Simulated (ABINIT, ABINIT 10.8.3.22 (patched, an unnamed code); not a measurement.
# Be2C (Fm-3m): changed settings of a GW run in ABINIT

What do changed inputs do to GW on Be2C (Fm-3m)?

Main program and level: ABINIT 10.8.3.22 (patched build); PBE and many-body steps on it, plane waves.

The database entry behind the starting cell differs from later determinations by our own check (0.1 to 0.3 % short, probably kX units), so it need not match the best structure at ambient conditions.

## Step 1: Starting point

The structure is cubic, space group Fm-3m (No. 225). Conventional cell: a = 4.330 Å, b = 4.330 Å, c = 4.330 Å, α = 90.00°, β = 90.00°, γ = 90.00°. Be has 4 C at 1.87 Å nearest. C has 8 Be at 1.87 Å nearest. Farther neighbours are not listed.

The cell and positions come from the Crystallography Open Database and are kept as given unless a step says otherwise.

## Step 2: Screening, 4×4×4 mesh, 30 bands, screening to 141.5 eV

This step: ABINIT 10.8.3.22 (patched build); RPA screening on PBE, plane waves, norm-conserving pseudopotentials.

The RPA dielectric matrix is built and inverted for each q.

Contents of run.abi:

```
acell 3*1.0 Angstrom
rprim 
  -0.000000000000 2.165000000000 2.165000000000
  2.165000000000 0.000000000000 2.165000000000
  2.165000000000 2.165000000000 -0.000000000000
ntypat 2
znucl 4 6
natom 3
typat 1 1 2
xred 
  0.250000000000 0.250000000000 0.250000000000
  0.750000000000 0.750000000000 0.750000000000
  0.000000000000 0.000000000000 0.000000000000
pp_dirpath "pseudos"
pseudos "Be.upf, C.upf"
ecut 38
ngkpt 4 4 4
nshiftk 1
shiftk 0 0 0
kptopt 1
chksymbreak 0
istwfk *1
occopt 1
irdwfk 1
optdriver 3
nband 30
ecuteps 5.2
inclvkb 2
awtr 1
symchi 1
indata_prefix "in"
outdata_prefix "out"
tmpdata_prefix "tmp"
```

On the command line:

```sh
$ abinit run.abi > log
```

What it wrote:

```text
.Version 10.8.3.22 of ABINIT. v10.8.2 released Aug 2026.

 Symmetries : space group Fm -3 m (#225); Bravais cF (face-center cubic)
[... echo of the input left out ...]
== DATASET  1 ==================================================================
-   mpi_nproc: 1, omp_nthreads: -1 (-1 if OMP is not activated)

--- !DatasetInfo
iteration_state: {dtset: 1, }
dimensions: {natom: 3, nkpt: 8, mband: 30, nsppol: 1, nspinor: 1, nspden: 1, mpw: 1540, }
cutoff_energies: {ecut:  38.0, pawecutdg:  -1.0, }
electrons: {nelect:   1.20000000E+01, charge:   0.00000000E+00, occopt:   1.00000000E+00, tsmear:   1.00000000E-02, }

 SCREENING: Calculation of the susceptibility and dielectric matrices

 Based on a program developped by R.W. Godby, V. Olevano, G. Onida, and L. Reining.
 Incorporated in ABINIT by V. Olevano, G.-M. Rignanese, and M. Torrent.
.Using double precision arithmetic ; gwpc =  8

[... cell and pseudopotentials left out ...]
--------------------------------------------------------------------------------

 ==== K-mesh for the wavefunctions ====
 Number of points in the irreducible wedge :     8
[... list of points left out ...]
 Together with 48 symmetry operations and time-reversal symmetry
 yields    64 points in the full Brillouin Zone.

 ==== Q-mesh for the screening function ====
 Number of points in the irreducible wedge :     8
[... list of points left out ...]
 Together with 48 symmetry operations and time-reversal symmetry
 yields    64 points in the full Brillouin Zone.

 setmesh: FFT mesh size selected  =    24x   24x   24
          total number of points  =        13824

 vcoul_init : cutoff-mode = AUXILIARY_FUNCTION
 q-points for optical limit:   1
     1)      0.000010    0.000020    0.000030

- screening: taking advantage of time-reversal symmetry
- Maximum band index for partially occupied states nbvw = 6
- Remaining bands to be divided among processors   nbcw = 24
- Number of bands treated by each node ~24

 Number of electrons calculated from density =   12.0000; Expected =   12.0000
 average of density, n =  0.087616
 r_s =    1.3967
 omega_plasma =   28.5526 [eV]

 calculating chi0 at frequencies [eV] :
  1    0.000000E+00    0.000000E+00
  2    0.000000E+00    2.855263E+01

--------------------------------------------------------------------------------
  q-point number  1        q = ( 0.000000, 0.000000, 0.000000) [r.l.u.]
--------------------------------------------------------------------------------
[... chi0 elements left out ...]
 For q-point:  0.000010 0.000020 0.000030
  dielectric constant =   8.2592
  dielectric constant without local fields =   9.0163

  Average fulfillment of the sum rule on Im[epsilon] for q-point    1 :     51.53  [%]
[... wings left out ...]
  q-point number  2        q = ( 0.250000, 0.000000, 0.000000) [r.l.u.]
--------------------------------------------------------------------------------
[... chi0 elements left out ...]
  Average fulfillment of the sum rule on Im[epsilon] for q-point    2 :     71.07  [%]

 [... 6 further q-points ...]
```

It took 6 s on 1 MPI rank of Arm Neoverse V1, shared host; peak memory 0.12 GiB.

This step gave:

| Quantity | Value |
| --- | --- |
| ε∞ with local fields, on this mesh, along the program's q direction | 8.259 |
| the same without local fields | 9.016 |
| plasma frequency | 28.55 eV |
| plane waves in the screening matrix | 65 |

Local fields lower ε∞ by 8 %. On a Γ-centred mesh this coarse the value itself is usually too large, while a short band sum pulls it down.

## Step 3: Base

The self-energy is evaluated for the states that the input lists, and the levels follow from it, in one-shot runs by the linearised quasiparticle equation.

This step: G0W0 on PBE, plane waves, norm-conserving pseudopotentials.

run.abi: that of step 2 with these lines changed.

```diff
@@ -24,8 +24,17 @@
 irdwfk 1
-optdriver 3
+optdriver 4
 nband 30
+gwcalctyp 0
+ecutsigx 38
+symsigma 1
+nkptgw 2
+kptgw 
+  0.0000000000 0.0000000000 0.0000000000
+  0.5000000000 0.5000000000 0.0000000000
+bdgw 
+  4 9
+  5 8
 ecuteps 5.2
-inclvkb 2
-awtr 1
-symchi 1
+irdscr 1
+ppmodel 1
 indata_prefix "in"
```

On the command line:

```sh
$ abinit run.abi > log
```

What it wrote:

```text
.Version 10.8.3.22 of ABINIT. v10.8.2 released Aug 2026.

 Symmetries : space group Fm -3 m (#225); Bravais cF (face-center cubic)
[... echo of the input left out ...]
== DATASET  1 ==================================================================
-   mpi_nproc: 1, omp_nthreads: -1 (-1 if OMP is not activated)

--- !DatasetInfo
iteration_state: {dtset: 1, }
dimensions: {natom: 3, nkpt: 8, mband: 30, nsppol: 1, nspinor: 1, nspden: 1, mpw: 1540, }
cutoff_energies: {ecut:  38.0, pawecutdg:  -1.0, }
electrons: {nelect:   1.20000000E+01, charge:   0.00000000E+00, occopt:   1.00000000E+00, tsmear:   1.00000000E-02, }

 SIGMA: Calculation of the GW corrections

 Based on a program developped by R.W. Godby, V. Olevano, G. Onida, and L. Reining.
 Incorporated in ABINIT by V. Olevano, G.-M. Rignanese, and M. Torrent.
.Using double precision arithmetic ; gwpc =  8

[... cell and pseudopotentials left out ...]
--------------------------------------------------------------------------------

 ==== K-mesh for the wavefunctions ====
 Number of points in the irreducible wedge :     8
[... list of points left out ...]
 Together with 48 symmetry operations and time-reversal symmetry
 yields    64 points in the full Brillouin Zone.

 ==== Q-mesh for screening function ====
 Number of points in the irreducible wedge :     8
[... list of points left out ...]
 Together with 48 symmetry operations and time-reversal symmetry
 yields    64 points in the full Brillouin Zone.

 vcoul_init : cutoff-mode = AUXILIARY_FUNCTION
 q-points for optical limit:   1
     1)      0.000010    0.000020    0.000030
 setmesh: FFT mesh size selected  =    36x   36x   36
          total number of points  =        46656

 Number of electrons calculated from density =   12.0000; Expected =   12.0000
 average of density, n =  0.087616
 r_s =    1.3967
 omega_plasma =   28.5526 [eV]

 === KS Band Gaps ===
  >>>> For spin  1
   Minimum direct gap =   4.1717 [eV], located at k-point      :   0.0000  0.0000  0.0000
   Fundamental gap    =   1.1744 [eV], Top of valence bands at :   0.0000  0.0000  0.0000
                                       Bottom of conduction at :   0.5000  0.5000  0.0000
 SIGMA fundamental parameters:
 PLASMON POLE MODEL  1
 number of plane-waves for SigmaX                 1471
 number of plane-waves for SigmaC and W             65
 number of plane-waves for wavefunctions          1471
 number of bands                                    30
 number of independent spin polarizations            1
 number of spinorial components                      1
 number of k-points in IBZ                           8
 number of q-points in IBZ                           8
 number of symmetry operations                      48
 number of k-points in BZ                           64
 number of q-points in BZ                           64
 number of frequencies for dSigma/dE                 9
 frequency step for dSigma/dE [eV]                0.25
 number of omega for Sigma on real axis              0
 max omega for Sigma on real axis  [eV]           0.00
 zcut for avoiding poles [eV]                     0.10

 EPSILON^-1 parameters (SCR file):
 dimension of the eps^-1 matrix on file             65
 dimension of the eps^-1 matrix used                65
 number of plane-waves for wavefunctions          1471
 number of bands                                    30
 number of q-points in IBZ                           8
 number of frequencies                               2
 number of real frequencies                          1
 number of imag frequencies                          1

 matrix elements of self-energy operator (all in [eV])

 Perturbative Calculation

--- !SelfEnergy_ee
iteration_state: {dtset: 1, }
kpoint     : [   0.000,    0.000,    0.000, ]
spin       : 1
KS_gap     :    4.172
QP_gap     :    5.106
Delta_QP_KS:    0.934
data: !SigmaeeData |
     Band     E0 <VxcDFT>   SigX SigC(E0)      Z dSigC/dE  Sig(E)    E-E0       E
        4   8.015 -15.028 -17.183   2.243   0.806  -0.240 -14.958   0.071   8.085
        5   8.015 -15.028 -17.183   2.243   0.806  -0.240 -14.958   0.071   8.085
        6   8.015 -15.028 -17.183   2.243   0.806  -0.240 -14.958   0.071   8.085
        7  12.187 -11.931  -6.659  -4.057   0.827  -0.209 -10.926   1.005  13.192
        8  12.187 -11.931  -6.659  -4.057   0.827  -0.209 -10.926   1.005  13.192
        9  12.187 -11.931  -6.659  -4.057   0.827  -0.209 -10.926   1.005  13.192

--- !SelfEnergy_ee
iteration_state: {dtset: 1, }
kpoint     : [   0.500,    0.500,    0.000, ]
spin       : 1
KS_gap     :    5.895
QP_gap     :    6.826
Delta_QP_KS:    0.931
data: !SigmaeeData |
     Band     E0 <VxcDFT>   SigX SigC(E0)      Z dSigC/dE  Sig(E)    E-E0       E
        5   3.294 -13.356 -17.222   3.372   0.791  -0.264 -13.747  -0.391   2.903
        6   3.294 -13.356 -17.222   3.372   0.791  -0.264 -13.747  -0.391   2.903
        7   9.189 -11.110  -6.719  -3.739   0.828  -0.208 -10.570   0.540   9.729
        8  13.803 -12.523  -6.887  -4.485   0.821  -0.218 -11.578   0.945  14.747

== END DATASET(S) ==============================================================
================================================================================

 -outvars: echo values of variables after computation  --------
           etotal      0.0000000000E+00
            nband          30
             nkpt           8
          spgroup         225
 [... the other variables as echoed above ...]

 Calculation completed.
```

The job ended after 3 s (1 MPI rank; peak memory 0.13 GiB).

This step gave:

| Property | Result |
| --- | --- |
| G0W0 gap on the points computed | 1.644 eV |
| starting gap on the mesh | 1.174 eV |
| k of the valence top | 0, 0, 0 |
| k of the conduction bottom | 0.5, 0.5, 0 |
| Z at the valence top | 0.806 |
| Z at the conduction bottom | 0.828 |
| least direct G0W0 gap on the computed points | 5.107 eV |

The gap on the mesh goes from 1.17 eV to 1.64 eV, a correction of +0.47 eV.

## Step 4: No symmetry in the self-energy

run.abi: that of step 3 with these lines changed.

```diff
@@ -28,3 +28,3 @@
 ecutsigx 38
-symsigma 1
+symsigma 0
 nkptgw 2
```

On the command line:

```sh
$ abinit run.abi > log
```

What it wrote:

```text
.Version 10.8.3.22 of ABINIT. v10.8.2 released Aug 2026.

 Symmetries : space group Fm -3 m (#225); Bravais cF (face-center cubic)
[... echo of the input left out ...]
== DATASET  1 ==================================================================
-   mpi_nproc: 1, omp_nthreads: -1 (-1 if OMP is not activated)

--- !DatasetInfo
iteration_state: {dtset: 1, }
dimensions: {natom: 3, nkpt: 8, mband: 30, nsppol: 1, nspinor: 1, nspden: 1, mpw: 1540, }
cutoff_energies: {ecut:  38.0, pawecutdg:  -1.0, }
electrons: {nelect:   1.20000000E+01, charge:   0.00000000E+00, occopt:   1.00000000E+00, tsmear:   1.00000000E-02, }

 SIGMA: Calculation of the GW corrections

 Based on a program developped by R.W. Godby, V. Olevano, G. Onida, and L. Reining.
 Incorporated in ABINIT by V. Olevano, G.-M. Rignanese, and M. Torrent.
.Using double precision arithmetic ; gwpc =  8

[... cell and pseudopotentials left out ...]
--------------------------------------------------------------------------------

 ==== K-mesh for the wavefunctions ====
 Number of points in the irreducible wedge :     8
[... list of points left out ...]
 Together with 48 symmetry operations and time-reversal symmetry
 yields    64 points in the full Brillouin Zone.

 ==== Q-mesh for screening function ====
 Number of points in the irreducible wedge :     8
[... list of points left out ...]
 Together with 48 symmetry operations and time-reversal symmetry
 yields    64 points in the full Brillouin Zone.

 vcoul_init : cutoff-mode = AUXILIARY_FUNCTION
 q-points for optical limit:   1
     1)      0.000010    0.000020    0.000030
 setmesh: FFT mesh size selected  =    36x   36x   36
          total number of points  =        46656

 Number of electrons calculated from density =   12.0000; Expected =   12.0000
[...]
number of omega for Sigma on real axis              0
 max omega for Sigma on real axis  [eV]           0.00
 zcut for avoiding poles [eV]                     0.10

 EPSILON^-1 parameters (SCR file):
 dimension of the eps^-1 matrix on file             65
 dimension of the eps^-1 matrix used                65
 number of plane-waves for wavefunctions          1471
 number of bands                                    30
 number of q-points in IBZ                           8
 number of frequencies                               2
 number of real frequencies                          1
 number of imag frequencies                          1

 matrix elements of self-energy operator (all in [eV])

 Perturbative Calculation

--- !SelfEnergy_ee
iteration_state: {dtset: 1, }
kpoint     : [   0.000,    0.000,    0.000, ]
spin       : 1
KS_gap     :    4.172
QP_gap     :    5.106
Delta_QP_KS:    0.935
data: !SigmaeeData |
     Band     E0 <VxcDFT>   SigX SigC(E0)      Z dSigC/dE  Sig(E)    E-E0       E
        4   8.015 -15.028 -17.183   2.242   0.806  -0.240 -14.958   0.070   8.085
        5   8.015 -15.028 -17.183   2.243   0.806  -0.240 -14.957   0.071   8.086
        6   8.015 -15.028 -17.183   2.242   0.806  -0.240 -14.958   0.070   8.085
[...]
--- !SelfEnergy_ee
iteration_state: {dtset: 1, }
kpoint     : [   0.500,    0.500,    0.000, ]
spin       : 1
KS_gap     :    5.895
QP_gap     :    6.826
Delta_QP_KS:    0.931
data: !SigmaeeData |
     Band     E0 <VxcDFT>   SigX SigC(E0)      Z dSigC/dE  Sig(E)    E-E0       E
[...]
7   9.189 -11.110  -6.719  -3.739   0.828  -0.208 -10.570   0.540   9.729
        8  13.803 -12.523  -6.887  -4.485   0.821  -0.218 -11.578   0.945  14.747

== END DATASET(S) ==============================================================
================================================================================

 -outvars: echo values of variables after computation  --------
           etotal      0.0000000000E+00
            nband          30
             nkpt           8
          spgroup         225
 [... the other variables as echoed above ...]

 Calculation completed.
```

The job ended after 9.8 s (1 MPI rank; peak memory 0.13 GiB).

This step gave:

```yaml
g0w0_gap_on_the_points_computed: 1.643 eV
starting_gap_on_the_mesh: 1.174 eV
k_of_the_valence_top: 0, 0, 0
k_of_the_conduction_bottom: 0.5, 0.5, 0
z_at_the_valence_top: 0.806
z_at_the_conduction_bottom: 0.828
least_direct_g0w0_gap_on_the_computed_points: 5.105 eV
```

Against G0W0 in ABINIT (4×4×4 mesh, 30 bands, screening to 141.5 eV, Godby-Needs plasmon pole), the gap moves by −0.001 eV.

## Step 5: More bands than the file holds

run.abi: that of step 4 with these lines changed.

```diff
@@ -25,6 +25,6 @@
 optdriver 4
-nband 30
+nband 198
 gwcalctyp 0
 ecutsigx 38
-symsigma 0
+symsigma 1
 nkptgw 2
```

On the command line:

```sh
$ abinit run.abi > log
```

What it wrote:

```text
.Version 10.8.3.22 of ABINIT. v10.8.2 released Aug 2026.

 Symmetries : space group Fm -3 m (#225); Bravais cF (face-center cubic)
================================================================================
 Values of the parameters that define the memory need of the present run
     intxc =       0    ionmov =       0      iscf =       7    lmnmax =       4
     lnmax =       4     mgfft =      36  mpssoang =       2    mqgrid =    3001
     natom =       3  nloc_mem =       1    nspden =       1   nspinor =       1
    nsppol =       1      nsym =      48    n1xccc =    2501    ntypat =       2
    occopt =       1   xclevel =       2
-    mband =         198        mffmem =           1         mkmem =           8
       mpw =        1540          nfft =       46656          nkpt =           8
================================================================================
  Rough estimation (10% accuracy) of disk space for files :
================================================================================

--------------------------------------------------------------------------------
------------- Echo of variables that govern the present computation ------------
--------------------------------------------------------------------------------
 -outvars: echo values of preprocessed input variables --------
            acell      1.8897261259E+00  1.8897261259E+00  1.8897261259E+00 Bohr

             bdgw           4       9       5       8
      chksymbreak           0
             ecut      3.80000000E+01 Hartree
          ecuteps      5.20000000E+00 Hartree
         ecutsigx      3.80000000E+01 Hartree
          ecutwfn      3.80000000E+01 Hartree
-          fftalg         112
           irdscr           1
           irdwfk           1

[...]
cutoff_energies: {ecut:  38.0, pawecutdg:  -1.0, }
electrons: {nelect:   1.20000000E+01, charge:   0.00000000E+00, occopt:   1.00000000E+00, tsmear:   1.00000000E-02, }

 SIGMA: Calculation of the GW corrections

 Based on a program developped by R.W. Godby, V. Olevano, G. Onida, and L. Reining.
 Incorporated in ABINIT by V. Olevano, G.-M. Rignanese, and M. Torrent.
.Using double precision arithmetic ; gwpc =  8

 Real(R)+Recip(G) space primitive vectors, cartesian coordinates (Bohr,Bohr^-1):
 R(1)=  0.0000000  4.0912571  4.0912571  G(1)= -0.1222118  0.1222118  0.1222118
 R(2)=  4.0912571  0.0000000  4.0912571  G(2)=  0.1222118 -0.1222118  0.1222118
 R(3)=  4.0912571  4.0912571  0.0000000  G(3)=  0.1222118  0.1222118 -0.1222118
 Unit cell volume ucvol=  1.3696207E+02 bohr^3
 Angles (23,13,12)=  6.00000000E+01  6.00000000E+01  6.00000000E+01 degrees

--- Pseudopotential description ------------------------------------------------
- Be Generated using ONCVPSP code by D. R. Hamann
-  4.00000   4.00000  171031                  znucl, zion, pspdat
12 -101130 1 -1 1358                          pspcod,pspxc,lmax,lloc,mmax
     nproj     2     2
  pspatm : epsatm=    3.09777737
         --- l  ekb(1:nproj) -->
[...]
pspatm: atomic psp has been read  and splines computed

- C Generated using ONCVPSP code by D. R. Hamann
-  6.00000   4.00000  171031                  znucl, zion, pspdat
12 -101130 1 -1 1248                          pspcod,pspxc,lmax,lloc,mmax
     nproj     2     2
  pspatm : epsatm=    4.31346680
         --- l  ekb(1:nproj) -->
             0    6.481548    0.385504
             1   -4.199961   -0.877517
 pspatm: atomic psp has been read  and splines computed

   1.26108258E+02                                ecore*ucvol(ha*bohr**3)
--------------------------------------------------------------------------------

--- !ERROR
message: |
    Number of bands stored WFK file is less than required.
    WFK mband: 72, self-energy nband: 198

--- from the log ---
Number of bands stored WFK file is less than required.
    WFK mband: 72, self-energy nband: 198
```

It took 1.1 s on 1 MPI rank; peak memory 0.05 GiB.

The run stopped with an error after 1.1 s.

The program's words: Number of bands stored WFK file is less than required. WFK mband: 72, self-energy nband: 198

The fault put into this input: more bands than the file holds.

## Step 6: Side by side

Times are wall times on 1 MPI rank of Arm Neoverse V1, shared host, good to a factor of about two. A run's time includes the screening step that it read.

```csv
run,mesh,bands,screening cutoff (eV),DFT gap (eV),gap on the mesh (eV),direct (eV),ε∞ used,time
base,4×4×4,30,141.5,1.174,1.644,5.107,8.26,9 s
no symmetry in the self-energy,4×4×4,30,141.5,1.174,1.643,5.105,8.26,16 s
```

## Step 7: What came out

```
base                           : 1.644 eV
no symmetry in the self-energy : 1.643 eV
known limits                   : not at the basis limit; coarse k mesh
```

No symmetry in the self-energy: no change against base (keys changed: symsigma). Bands and cutoff are finite, so the gap is not at the basis limit. The miss can reach some tenths of an eV and take either sign; the mesh is an error of its own. In the G0W0 runs levels were corrected at 2 k points alone, so a gap called «on the mesh» is the least over those, and an edge elsewhere would be missed. The 4×4×4 mesh is coarse for this cell, which bears on the long-range parts of exchange and screening.

[Paths, hosts, dates, memory and timing lines, banners, echoed tables and standing remarks are left out of the program output.]

[Logs are printed without paths, hosts, clocks, repeated set-up lines and the standing remarks that a program may print on its own settings, such as how far it seeks lower states.]

[Runs of the session that timed out or met a known fault of the program may be left out.]

[Hosts, paths, dates, database ids (printed as entryN), source tags and the programs' standing remarks are cut or masked in the printed files.]

[G0W0 gaps are taken among the corrected bands and points alone; a level outside them can change the order at an edge.]

[Where the unnamed code stands beside ABINIT at settings called matched, ABINIT's density can come from a denser mesh and the files from another edition; pairs whose starting gaps differed by over 0.03 eV were left out, so agreement reads better than it is.]
